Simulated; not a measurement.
# Attempt frequency, zero-point shift and tunnelling factor for a lithium vacancy hop in Li₅AuO₄

Hop rates of lithium in oxides are often estimated from a computed barrier and an assumed prefactor of about 10¹³ s⁻¹. For one hop in monoclinic Li₅AuO₄ (C2/m), where a Li ion moves into a neighbouring vacancy of charge −1, I have the vibrations of the moving ion at the minimum and at the saddle. I can therefore work out the prefactor, and see whether quantum corrections matter at room temperature. The band calculation also lets me check the unstable mode by a second route.

| quantity | symbol | value | unit | origin |
| --- | --- | --- | --- | --- |
| mode 1 of the Li atom at the minimum | ν~_1 | 331.6 | cm⁻¹ | computed [1] |
| mode 2 of the Li atom at the minimum | ν~_2 | 482.4 | cm⁻¹ | computed [1] |
| mode 3 of the Li atom at the minimum | ν~_3 | 511.2 | cm⁻¹ | computed [1] |
| size of the imaginary mode at the saddle | ∣ν~^‡∣ | 256.7 | cm⁻¹ | computed [1] |
| first real mode at the saddle | ν~'_1 | 286.3 | cm⁻¹ | computed [1] |
| second real mode at the saddle | ν~'_2 | 873.9 | cm⁻¹ | computed [1] |
| barrier (climbing image) | E_b | 0.4061 | eV | computed [2] |
| mass of Li | M | 6.94 | u | tabulated atomic mass |
| temperature | T | 300 | K | chosen condition |
| path length from the image before the top | h_1 | 0.5233 | Å | computed [2] |
| energy drop to it | δ_1 | 0.2112 | eV | computed [2] |
| path length to the image behind the top | h_2 | 0.3915 | Å | computed [2] |
| energy drop to it | δ_2 | 0.1562 | eV | computed [2] |

[1] Computed: unnamed code, plane-wave PAW DFT, PBEsol; finite-difference force constants of the moving atom alone.

[2] Computed: unnamed code, plane-wave PAW DFT, PBEsol; nudged elastic band between two relaxed defect structures at fixed charge in a uniform background.

Constants: 0.029979 THz per cm⁻¹; 0.12398 meV per cm⁻¹; hc/k_B = 1.4388 K per cm⁻¹; k_B = 8.6173×10⁻⁵ eV/K; c = 2.9979×10⁸ m/s; e = 1.6022×10⁻¹⁹ C; u = 1.6605×10⁻²⁷ kg.

## The classical prefactor

Transition-state theory counts the equilibrium flux through the saddle and assumes that an ion which has crossed does not turn back:

Γ = (k_BT/h) (Z‡/Z) exp(−E_b/k_BT)

The unstable mode is the direction of crossing and is left out of Z‡. I treat the other modes as harmonic and, for now, classical, so each contributes k_BT/hν. With three modes at the minimum and two at the saddle, all factors of k_BT and h cancel. This leaves Vineyard's formula, here for the moving ion alone:

ν* = ν₁ν₂ν₃/(ν′₁ν′₂)

ν* = 331.6 × 482.4 × 511.2/(286.3 × 873.9) cm⁻¹ × 0.029979 THz/cm⁻¹ = 9.80 THz

The customary 10¹³ s⁻¹ is a fair choice here. An error of 10% in any one mode shifts ν* by about 10%. The larger doubt is the host: its atoms were held still, so its entropy change is missing, and that could plausibly amount to a factor of a few.

The classical rate for this one path at 300 K is

Γ_cl = 9.80×10¹² s⁻¹ × exp[−0.4061/(8.6173×10⁻⁵ × 300)] = 1.48×10⁶ s⁻¹

It holds for this direction only: the hop ends at a site roughly 0.6 eV lower in energy, so the return is far slower. The barrier governs the accuracy of the rate. An error of 0.05 eV, not unusual for a semilocal functional, changes the rate by a factor of about seven.

## Zero-point energy and the quantum prefactor

At low temperature each real mode sits in its ground state, with energy hν/2. The barrier then shifts by the zero-point energy at the saddle less that at the minimum:

ΔE_ZP = ½ (286.3 + 873.9 − 331.6 − 482.4 − 511.2) cm⁻¹ × 0.12398 meV/cm⁻¹ = −10.2 meV

The barrier is lowered, because the saddle has one real mode fewer. At 300 K, however, I should not simply put this shift into the classical rate, since the modes are neither frozen nor fully classical. I replace each classical Z by 1/[2 sinh(hν/2k_BT)]. With

β = hc/(2k_BT) = 1.4388/(2 × 300) cm = 0.002398 cm

the quantum prefactor differs from the classical one by

f_q = ∏[sinh(βν̃ᵢ)/(βν̃ᵢ)] / ∏[sinh(βν̃′ⱼ)/(βν̃′ⱼ)]

The saddle product is

sinh(0.002398 × 286.3) × sinh(0.002398 × 873.9)/(0.002398² × 286.3 × 873.9) = 2.970/1.439 = 2.064

and so

f_q = [sinh(0.002398 × 331.6) × sinh(0.002398 × 482.4) × sinh(0.002398 × 511.2)/(0.002398³ × 331.6 × 482.4 × 511.2)]/2.064 = 0.845

The quantum correction slows the hop at 300 K, although the zero-point shift lowers the barrier. The two results do not conflict. For small x, sinh x/x ≈ 1 + x²/6, so towards high temperature the squares of the wavenumbers count, and the stiff saddle mode at 873.9 cm⁻¹ outweighs the three modes at the minimum. Towards low temperature their plain sum counts, and the minimum has the larger sum. Since f_q already contains the zero-point energies, ΔE_ZP must not be applied a second time.

## Tunnelling

For the unstable mode I take Wigner's first correction, which needs hν‡/k_BT below about two. Here that ratio is 2 × 0.002398 × 256.7 = 1.231, so the formula may be used:

f_W = 1 + (hν‡/k_BT)²/24 = 1 + 1.231²/24 = 1.06

Together, f_q and f_W take roughly a tenth off the classical rate, far less than the doubt from the barrier.

## The unstable mode from the path

The mean slope is δ₁/h₁ on the way up to the top image and −δ₂/h₂ on the way down. These slopes belong to the midpoints of the two segments, which lie (h₁ + h₂)/2 apart. The change of slope per length gives the curvature −κ:

κ = 2(δ₁/h₁ + δ₂/h₂)/(h₁ + h₂)

κ = 2 × (0.2112/0.5233 + 0.1562/0.3915)/(0.5233 + 0.3915) = 2 × 0.8026/0.9148 = 1.75 eV/Å²

I convert this with the mass of lithium alone, as if only the Li ion moved:

|ν̃‡_path| = √(κ/M)/(2πc)

κ/M = 1.75 × 1.6022×10⁻¹⁹/(10⁻²⁰ × 6.94 × 1.6605×10⁻²⁷) s⁻² = 2.433×10²⁷ s⁻²

|ν̃‡_path| = √(2.433×10²⁷)/(2π × 2.9979×10⁸ × 100) cm⁻¹ = 262 cm⁻¹

| quantity | estimate | reference | unit | estimate less reference |
| --- | --- | --- | --- | --- |
| unstable mode: path curvature against the force constants of the moving atom at the saddle | 262 | 257 (a) | cm⁻¹ | +5.0 (+1.9 %) |

(a) Full calculation, as in [1].

## What the agreement is worth

The reference is itself computed, with the same functional, from force constants of the Li ion with its neighbours held. The path estimate is 5 cm⁻¹ higher, which I count as agreement, because three images do not fix the curvature that closely. If the profile were a parabola with its summit at the top image, either side alone would give κ = 2δ/h². The two sides give about 1.5 and 2.0 eV/Å², or frequencies some 15% apart. The shorter segment gives the larger value. The other images of the band show two reasons: the profile falls more steeply behind the top than before it, and it is more sharply curved at the top than on its flanks. Averaging over the segments therefore tends to make my κ too low.

A higher path value would not contradict the force constants. Letting the neighbours move can only deepen the lowest curvature, so with the same mass in both conversions an exact path curvature cannot give less than the Li-only value. Because that mass is lithium's in both, the test compares curvatures; it does not give the frequency of the full mode, in which heavier neighbours take part.

So the unstable mode agrees with the top of the path to within the 15% or so that the images allow. That is enough for the tunnelling factor: its excess over one goes as the square of the frequency, and an error of 15% would change f_W by only about 0.02.

Wall times in the study that this comes from, which may hold more runs than are used here (Li39Au8O32, 79 atoms, k-mesh 1×1×1, cutoff 420 eV), all on 4 threads of Arm Neoverse V1, shared host:

| run | level | charge | runs | wall time |
| --- | --- | --- | --- | --- |
| relaxation of atoms | PBEsol | -1 | 2 | 56 to 58 s each |
| nudged elastic band | PBEsol | -1 | 1 | 9.4 min |
| phonons of some atoms | PBEsol | -1 | 2 | 1.9 to 2 min each |
| relaxation of atoms | PBEsol, spin-polarised | 0 | 2 | 2.6 to 3.6 min each |
